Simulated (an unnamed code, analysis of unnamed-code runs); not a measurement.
# monolayer RhCl3 with a Pd adatom (hollow): binding, spin and levels, part 3 of 3

Question: how strongly does the Pd adatom (hollow) bind to monolayer RhCl3, in which spin state, and does it put states into the gap? Model: a cell of 32 host atoms with 1 Pd put in, with vacuum above and below.

unnamed code; plane-wave PAW DFT, PBE and PBE0; supercells relaxed in a periodic cell with vacuum, the primitive cell and the final single points with the Coulomb interaction cut along the normal.

So far, gap on the k-mesh (eV): step 4 (band edges against the vacuum level) 1.65.

## (6) Energies and states on the vacuum scale

Level of this step: plane-wave PAW DFT, PBE, Coulomb cut-off along the normal; single point of a defect in a monolayer on the structure relaxed with PBE (unnamed code).

Single points with the cut-off give energies without the images along the normal, and levels against the vacuum; the images in the plane remain.

The cell differs from the one that the last finished run ended in (c 22.000 → 37.000 Å).

File q0.point.pbe/input.yaml:

```yaml
crystal:
  lattice:
    - [12.14867648, -0.00349949, 0.0]
    - [-6.07232542, 10.52222489, 0.0]
    - [0.0, 0.0, 37.0]
  atoms:
    - { symbol: Rh, position: [0.34001737, 0.00604645, 0.49977342] }
    - { symbol: Rh, position: [0.00659237, 0.33972247, 0.49976299] }
[... 1 atom line left out ...]
    - { symbol: Cl, position: [0.17502744, 0.35036025, 0.53677936] }
    - { symbol: Cl, position: [0.35067335, 0.17450991, 0.53684251] }
[... 3 atom lines left out ...]
    - { symbol: Rh, position: [0.3399922, 0.50746677, 0.50006929] }
[... 8 atom lines left out ...]
    - { symbol: Rh, position: [0.50787433, 0.33949465, 0.50010576] }
    - { symbol: Cl, position: [0.50253635, 0.50211684, 0.53624664] }
[... 13 atom lines left out ...]
    - { symbol: Pd, position: [0.33487734, 0.33428527, 0.57347897] }
  periodic: [true, true, false]
basis:
  ecutwfc: 420
  xc_grid: 2
hamiltonian:
  xc: pbe
kpoints:
  mp_grid: { grid: [2, 2, 1] }
scf:
  occupations: { method: fermi_dirac, width: 0.01 }
  max_iter: 100
output:
  forces: true
  eigenvalues: true
  eigenstates: { localisation: true }
  populations: true
  band_densities: [{ bands: [v1, v1] }, { bands: [c1, c1] }]
  dos: { e_range: [-4, 4], de: 0.05, method: smearing }
  write_density: true
  write_potential: true
  volumetric_format: npy
checkpoint:
  write: "../q0.point.pbe.run"
  compress: false
  write_wavefunctions: false
  write_every: 100000
```

The run is started by

```console
$ dft run input.yaml --threads 8 --pin off --max-ram 13189MiB --backend cpu --events-out ev --progress --plain --runs-dir out
```

Numbers of over 12 decimals in the logs are rounded to 6 here.

The program printed:

```text
[...]
Crystal: 33 atoms, lattice volume = 4728.965 Å³
Basis set: ecut = 420 eV, 92321 PW (Γ), exchange–correlation on 180×180×500 points (8 copies of the dense FFT grid, shifted against one another)
Bands: 194, of which v1, the nominal top of the filled ones, is band 161 counted from 1 (160 counted from 0)
Symmetry: 1 space group operations
[...]
k-points: 4
[...]
SCF iter   1: F=—  HF=-84122.402242 eV  |F-HF|=—  |Δ(HF+E_count)|=         —  Δρ=1.91e-3  dr2=2.57e-1  ethr=1.77e-3  ⟨swp⟩=12.5  Hψ=4876  notcnv=0  defer=21
[...]
SCF iter  13: F=-84122.363727 eV  HF=-84122.363726 eV  |F-HF|=2.92e-7  |Δ(HF+E_count)|=   6.67e-7  Δρ=1.13e-6  dr2=3.95e-8  ethr=3.11e-11  ⟨swp⟩=44.2  Hψ=8924  notcnv=0
SCF 1 converged in 13 iterations: F = -84122.363727 eV  dr2 = 3.95e-8
[...]
WARN: The output density's exchange-correlation potential varies sharply where the density is thin. Do not read a vacuum level from v_tot or v_xc, or from such a field of the output density. [...]
SCF converged after 13 iterations
Free energy (F): -84122.363727 eV
[...]
Internal energy: -84122.363727 eV  (E = F + TS)
E sigma→0 (E₀):  -84122.363727 eV
Fermi energy:    -5.364569 eV
[...]
--- Forces (eV/Å), atoms counted from 1 ---
  atom   1  Rh     0.00636495     0.00322757    -0.00575601
  atom   2  Rh    -0.00398705     0.00293633    -0.00889591
  [... 1 atom left out ...]
  atom   4  Cl     0.00905691     0.00105053     0.01538255
  atom   5  Cl     0.00373828     0.00591539     0.00532678
  atom   6  Cl    -0.00201876    -0.00346611     0.00573032
  [... 2 atoms left out ...]
  atom   9  Rh     0.00313074    -0.00431003     0.00108446
  [... 1 atom left out ...]
  atom  11  Cl     0.00326355    -0.00040484     0.00064063
  [... 1 atom left out ...]
  atom  13  Cl    -0.00454777     0.00431839    -0.00101806
  [... 4 atoms left out ...]
  atom  18  Rh    -0.00267790    -0.00202996     0.00338757
  atom  19  Cl     0.00265525     0.00815820    -0.00898815
  atom  20  Cl     0.00508422    -0.00140397    -0.00295896
  [... 12 atoms left out ...]
  atom  33  Pd    -0.01151554    -0.01159899    -0.00745704
  max |Σ_I F_I| component: 1.03e-5 eV/Å
--- Band table (eV) ---
[...]
[... further k-points left out ...]
  ° read free of the cell's end (the report's vacuum.weakly_bound_levels)
--- Löwdin populations: 33 sites ---
  site symbol       q [e]
     0     Rh     16.3738
     1     Rh     16.3736
  [... 1 atom left out ...]
     3     Cl      7.2260
     4     Cl      7.2264
     5     Cl      7.1715
  [... 2 atoms left out ...]
     8     Rh     16.3517
  [... 1 atom left out ...]
    10     Cl      7.1811
  [... 1 atom left out ...]
    12     Cl      7.1760
  [... 4 atoms left out ...]
    17     Rh     16.3518
    18     Cl      7.2144
    19     Cl      7.1763
  [... 12 atoms left out ...]
    32     Pd     17.4030
  spilling = 0.004901 (of n_electrons = 322.000000)
--- Band densities, each state counted as filled ---
  window                                       electrons  max residual (eV)  cut levels
  bands: [v1, v1]                               2.000000             2.5e-9           0
  bands: [c1, c1]                               2.000000             1.1e-4           0
```

Run time: 2.6 min. Hardware: 8 threads of Arm Neoverse N1, shared host; peak memory 11 GiB.

With the cut-off the largest force on the relaxed structure is 0.018 eV/Å, so the structure stays at rest.

From eigenstates.tsv, first k-point; energies on the run's zero. The participation number counts the atoms that a state is spread over, of 33; bands count from 0.

| spin | band | energy (eV) | occupation | participation | largest share on | share |
| --- | --- | --- | --- | --- | --- | --- |
| both | 155 | -6.364 | 2.00 | 1.9 | Pd33 | 0.72 |
| both | 156 | -6.358 | 2.00 | 11.1 | Pd33 | 0.17 |
| both | 157 | -6.277 | 2.00 | 3.1 | Pd33 | 0.56 |
| both | 158 | -6.123 | 2.00 | 2.3 | Pd33 | 0.65 |
| both | 159 | -5.949 | 2.00 | 3.1 | Pd33 | 0.55 |
| both | 160 | -5.852 | 2.00 | 2.2 | Pd33 | 0.67 |
| both | 161 | -4.883 | 0.00 | 9.5 | Rh18 | 0.21 |
| both | 162 | -4.848 | 0.00 | 7.5 | Rh9 | 0.24 |
| both | 163 | -4.794 | 0.00 | 11.3 | Rh18 | 0.18 |
| both | 164 | -4.715 | 0.00 | 14.2 | Rh25 | 0.14 |
| both | 165 | -4.687 | 0.00 | 16.8 | Rh1 | 0.12 |

Under PBE at the first k-point of a 2×2×1 Γ-centred mesh, the highest filled state is spread over 2 of 33 atoms, and the lowest empty one, 0.97 eV above it, is spread over 9 of 33 atoms.

Löwdin populations of the atoms near the centre, and their excess over far atoms of the same element, which can also hold differences between inequivalent host sites (the log counts sites from 0):

| atom | distance from the centre (Å) | electrons | excess |
| --- | --- | --- | --- |
| Pd33 | 0.09 | 17.403 | - |
| Cl4 | 2.50 | 7.226 | 0.055 |
| Cl5 | 2.50 | 7.226 | 0.055 |
| Cl19 | 2.52 | 7.214 | 0.043 |
| Rh9 | 3.49 | 16.352 | 0.021 |
| Rh18 | 3.49 | 16.352 | 0.021 |
| Cl6 | 4.10 | 7.172 | 0.000 |
| Cl13 | 4.33 | 7.176 | 0.005 |

Smooth density of the highest filled band in the ca plane at fractional y = 0.333, through the centre, with atoms of Rh and Cl and Pd within 0.45 Å of it.

Ten steps, logarithmic in the rise over the least value, from '0' (0.00 Å⁻³) to '9' (0.51 Å⁻³), each cell a mean:
```
00000000000015623000000000000000000000000000
00000000001112200000000000000000000000000000
00000000002321000000000000000000000000000000
00000000111221000000000000000000000000000000
00000000133100000000000000000000000000000000
00000000122100000000000000000000000000000000
00000000000000000000000000000000000000000000
00000000000000000000000000000000000000000000
00000000000000000000000000000000000000000000
00000000000000000000000000000000000000000000
00000000000012100000000000000000000000000000
00000000000012222000000000000000000000000000
00000000000000032100011211000000000000000000
00000000000000010000013442100000000000000000
00000000000000000000367864100000000000000000
00000000000000000012599853100000000000000000
00000000000000000014799831000000000000000000
00000000000000000013563321000000000000000000
00000000000000001111110000000000000000000000
00000000000000000122100000000000000000000000
00000000000000011111110000000000000000000000
00000000000000133210000000000000000000000000
00000000000012254210000000000000000000000000
00000000000012452100000000000000000000000000
```
Columns run along c (16.0 Å, from fractional 0.36 to 0.79 of the cell), rows up along a (12.1 Å). Atoms in or near the plane, at fractional coordinates: Rh at (0.50, 0.01), Cl at (0.54, 0.18), Cl at (0.47, 0.35), Rh at (0.50, 0.51), Cl at (0.54, 0.67), Cl at (0.46, 0.85), Pd at (0.57, 0.33).

Smooth density of the lowest empty band in the ca plane at fractional y = 0.333, through the centre, with atoms of Rh and Cl and Pd within 0.45 Å of it.

Values in Å⁻³, 13 rows by 16 columns, each cell a mean:
```
0.00 0.00 0.00 0.00 0.02 0.04 0.00 0.00 0.00 0.00 0.00 0.00 0.00 0.00 0.00 0.00
0.00 0.00 0.00 0.00 0.01 0.00 0.00 0.00 0.00 0.00 0.00 0.00 0.00 0.00 0.00 0.00
0.00 0.00 0.00 0.01 0.00 0.00 0.00 0.00 0.00 0.00 0.00 0.00 0.00 0.00 0.00 0.00
0.00 0.00 0.00 0.00 0.00 0.00 0.00 0.00 0.00 0.00 0.00 0.00 0.00 0.00 0.00 0.00
0.00 0.00 0.00 0.00 0.00 0.00 0.00 0.00 0.00 0.00 0.00 0.00 0.00 0.00 0.00 0.00
0.00 0.00 0.00 0.00 0.00 0.01 0.00 0.00 0.00 0.00 0.00 0.00 0.00 0.00 0.00 0.00
0.00 0.00 0.00 0.00 0.01 0.11 0.01 0.00 0.00 0.00 0.00 0.00 0.00 0.00 0.00 0.00
0.00 0.00 0.00 0.00 0.00 0.01 0.00 0.00 0.00 0.00 0.00 0.00 0.00 0.00 0.00 0.00
0.00 0.00 0.00 0.00 0.00 0.00 0.00 0.00 0.00 0.00 0.00 0.00 0.00 0.00 0.00 0.00
0.00 0.00 0.00 0.00 0.00 0.00 0.00 0.00 0.00 0.00 0.00 0.00 0.00 0.00 0.00 0.00
0.00 0.00 0.00 0.00 0.00 0.00 0.02 0.01 0.00 0.00 0.00 0.00 0.00 0.00 0.00 0.00
0.00 0.00 0.00 0.00 0.00 0.00 0.00 0.00 0.00 0.00 0.00 0.00 0.00 0.00 0.00 0.00
0.00 0.00 0.00 0.00 0.00 0.06 0.01 0.00 0.00 0.00 0.00 0.00 0.00 0.00 0.00 0.00
```
Columns run along c (16.0 Å, from fractional 0.36 to 0.79 of the cell), rows up along a (12.1 Å). Atoms in or near the plane, at fractional coordinates: Rh at (0.50, 0.01), Cl at (0.54, 0.18), Cl at (0.47, 0.35), Rh at (0.50, 0.51), Cl at (0.54, 0.67), Cl at (0.46, 0.85), Pd at (0.57, 0.33).

Electrostatic potential energy in the ca plane at fractional y = 0.333, through the centre, with atoms of Rh and Cl and Pd within 0.45 Å of it. With pseudopotentials it is smooth inside the atoms' cores, unlike the true potential.

Ten even steps from '0' (-53 eV) to '9' (0 eV), each cell a mean:
```
99999999999850002799999999999999999999999999
99999999998886557899999999999999999999999999
99999999963358999999999999999999999999999999
99999999830027999999999999999999999999999999
99999999851148999999999999999999999999999999
99999999987789999989999999999999999999999999
99999999999999997435899999999999999999999999
99999999999999984000599999999999999999999999
99999999999999985102699999999999999999999999
99999999999998777767999999999999999999999999
99999999999973114799999999999999999999999999
99999999999840000689999999999999999999999999
99999999999851002799999999999999999999999999
99999999998876557899988899999999999999999999
99999999963247899998632479999999999999999999
99999999840006999997200048999999999999999999
99999999962137999998400158999999999999999999
99999999998789999988765689999999999999999999
99999999999999998534789999999999999999999999
99999999999999995000489999999999999999999999
99999999999999986101599999999999999999999999
99999999999998878767899999999999999999999999
99999999999973114899999999999999999999999999
99999999999840000699999999999999999999999999
```
Columns run along c (16.0 Å, from fractional 0.36 to 0.79 of the cell; values clipped at the 3rd and 97th percentile), rows up along a (12.1 Å). Atoms in or near the plane, at fractional coordinates: Rh at (0.50, 0.01), Cl at (0.54, 0.18), Cl at (0.47, 0.35), Rh at (0.50, 0.51), Cl at (0.54, 0.67), Cl at (0.46, 0.85), Pd at (0.57, 0.33).

Formation energy from total energies, with Pd (fcc) as references:

| total moment (μB) | formation energy (eV) |
| --- | --- |
| 0 | 2.09 |
| 2 | 2.74 |

The spread-out valence states stand +0.21 eV from the perfect sheet's valence top: the adatom's dipole shifts the sheet against the zero of energy, so levels are read against the cell's own bands.

Levels in the gap that spread over about a quarter of the atoms at most (wider ones, and those within about 0.1 eV of an edge, are left out):

| spin | occupation | above the defect cell's own valence top (eV) | atoms it spreads over |
| --- | --- | --- | --- |
| both | 2.00 | 0.23 | 2.3 |
| both | 2.00 | 0.41 | 3.1 |
| both | 2.00 | 0.51 | 2.2 |
| both | 0.00 | 1.51 | 7.5 |

## (7) The same structures under PBE0

PBE0 on the structures relaxed with PBE shows how much of the energy belongs to the functional at a fixed structure; lattice and atoms are not at rest under it. Exact exchange opens the gap and binds carriers more tightly; the cell is sampled at its zone centre alone, to afford it.

q0.point.pbe0/input.yaml, as its differences from q0.point.pbe/input.yaml of step 6:

```diff
@@ -23,5 +23,5 @@
 hamiltonian:
-  xc: pbe
+  xc: pbe0
 kpoints:
-  mp_grid: { grid: [2, 2, 1] }
+  mp_grid: { grid: [1, 1, 1] }
 scf:
@@ -32,11 +32,4 @@
   eigenvalues: true
-  eigenstates: { localisation: true }
-  populations: true
-  band_densities: [{ bands: [v1, v1] }, { bands: [c1, c1] }]
-  dos: { e_range: [-4, 4], de: 0.05, method: smearing }
-  write_density: true
-  write_potential: true
-  volumetric_format: npy
 checkpoint:
-  write: "../q0.point.pbe.run"
+  write: "../q0.point.pbe0.run"
   compress: false
```

The program printed:

```text
[...]
Crystal: 33 atoms, lattice volume = 4728.965 Å³
Basis set: ecut = 420 eV, 92321 PW (Γ), exchange–correlation on 180×180×500 points (8 copies of the dense FFT grid, shifted against one another)
Bands: 194, of which v1, the nominal top of the filled ones, is band 161 counted from 1 (160 counted from 0)
Symmetry: 1 space group operations
[...]
k-points: 1
[...]
SCF iter   1: F=—  HF=-84122.387603 eV  |F-HF|=—  |Δ(HF+E_count)|=         —  Δρ=1.89e-3  dr2=2.56e-1  ethr=1.77e-3  ⟨swp⟩=20.0  Hψ=1048  notcnv=4
[...]
SCF iter   9: F=-84122.364423 eV  HF=-84122.364424 eV  |F-HF|=1.27e-6  |Δ(HF+E_count)|=   5.63e-5  Δρ=2.20e-5  dr2=2.77e-5  ethr=4.08e-8  ⟨swp⟩=7.0  Hψ=438  notcnv=0  defer=4
SCF 1 stopped early in 9 iterations: F = -84122.364423 eV  dr2 = 2.77e-5
[...]
Internal energy: -84160.346852 eV  (E = F + TS)
E sigma→0 (E₀):  -84160.346852 eV
Fermi energy:    -5.386723 eV
[...]
--- Forces (eV/Å), atoms counted from 1 ---
  atom   1  Rh    -0.03794673     0.04603851     0.07116440
  atom   2  Rh     0.05397897    -0.01429713     0.06665567
  [... 1 atom left out ...]
  atom   4  Cl    -0.25984382     0.13824021    -0.40561365
  atom   5  Cl     0.25623111    -0.15730481    -0.41578351
  atom   6  Cl     0.07010583     0.12150702     0.24516630
  [... 2 atoms left out ...]
  atom   9  Rh     0.04554814    -0.01733193     0.08664409
  [... 1 atom left out ...]
  atom  11  Cl    -0.07058158    -0.12853770    -0.22640660
  [... 1 atom left out ...]
  atom  13  Cl     0.16202025    -0.02424791    -0.23911092
  [... 4 atoms left out ...]
  atom  18  Rh    -0.03563501     0.02793828     0.08921923
  atom  19  Cl    -0.02679402    -0.04235953    -0.36096620
  atom  20  Cl    -0.10270759     0.12864245    -0.24114470
  [... 12 atoms left out ...]
  atom  33  Pd    -0.02446602    -0.03765487     0.15911881
  max |Σ_I F_I| component: 6.12e-4 eV/Å
--- Band table (eV) ---
[...]
the weakly bound empty levels are not read free of the cell's end (exact_exchange)
[key lines of the parts left out:]
Free energy (F): -84160.346852 eV
```

The job ended after 7.8 min (8 threads; peak memory 7.2 GiB; 59 min of CPU time).

Formation energy from total energies, with Pd (fcc) as references:

| total moment (μB) | formation energy (eV) |
| --- | --- |
| 0 | 1.99 |

Against PBE the formation energy goes from 2.09 to 1.99 eV; the hybrid's k-points are coarser too.

## (8) Outcome

```json
{"valence top of the perfect sheet below vacuum": "6.57 eV", "gap of the perfect sheet (PBE)": "1.65 eV", "largest displacement, common shift taken out": "0.08 Å", "height of the adatom over the sheet's highest atom": "1.36 Å", "shortest bond of the adatom": "Cl 2.45 Å", "formation energy, elements as references (PBE)": "2.09 eV", "formation energy, elements as references (PBE0)": "1.99 eV", "moment of the lowest state among those obtained": "0 μB", "levels over 0.1 eV inside the gap, on about a quarter of the atoms or fewer": "4", "further levels over 0.1 eV inside the gap, spread wider": "1"}
```

In words: Under PBE the neutral adatom costs 2.09 eV against the perfect sheet and the elements' reference phases, lowest with the moment held at 0 μB; the state with 2 μB lies 0.65 eV higher. The two ended in unlike structures (atoms up to 0.8 Å apart), and neither moment was tried on the other's structure, so this difference is not that of the spin alone. A positive value against the bulk element means that adatoms would rather gather into the element's own phase than spread over the sheet. 4 localised Kohn–Sham levels lie inside the gap, counting those on about a quarter of the atoms or fewer and clear of the band edges; the highest filled one is 0.51 eV above the defect cell's own valence top; the lowest empty one is 0.14 eV below the conduction bottom, placed one host gap above that top. 1 more level lies inside the gap, spread over more atoms. Across PBE and PBE0 the formation energy spans 0.09 eV on one structure. Not obtained: single point, charge 0, PBE0 at 2 μB (time limit). Limits: the images lie 12.1 Å apart in the plane; Kohn–Sham levels are not transition levels, and excitons, strong in sheets, are left out; a free-standing sheet, no substrate.

[Logs are printed without paths, hosts, clocks, repeated set-up lines and the standing remarks that a program may print on its own settings, such as how far it seeks lower states.]

[Hosts, paths, dates, database ids (printed as entryN), source tags and the programs' standing remarks are cut or masked in the printed files.]

[Maps of the electrostatic potential energy from the unnamed code leave out the sawtooth potential of an applied field or a dipole correction, so their vacuum need not be flat.]
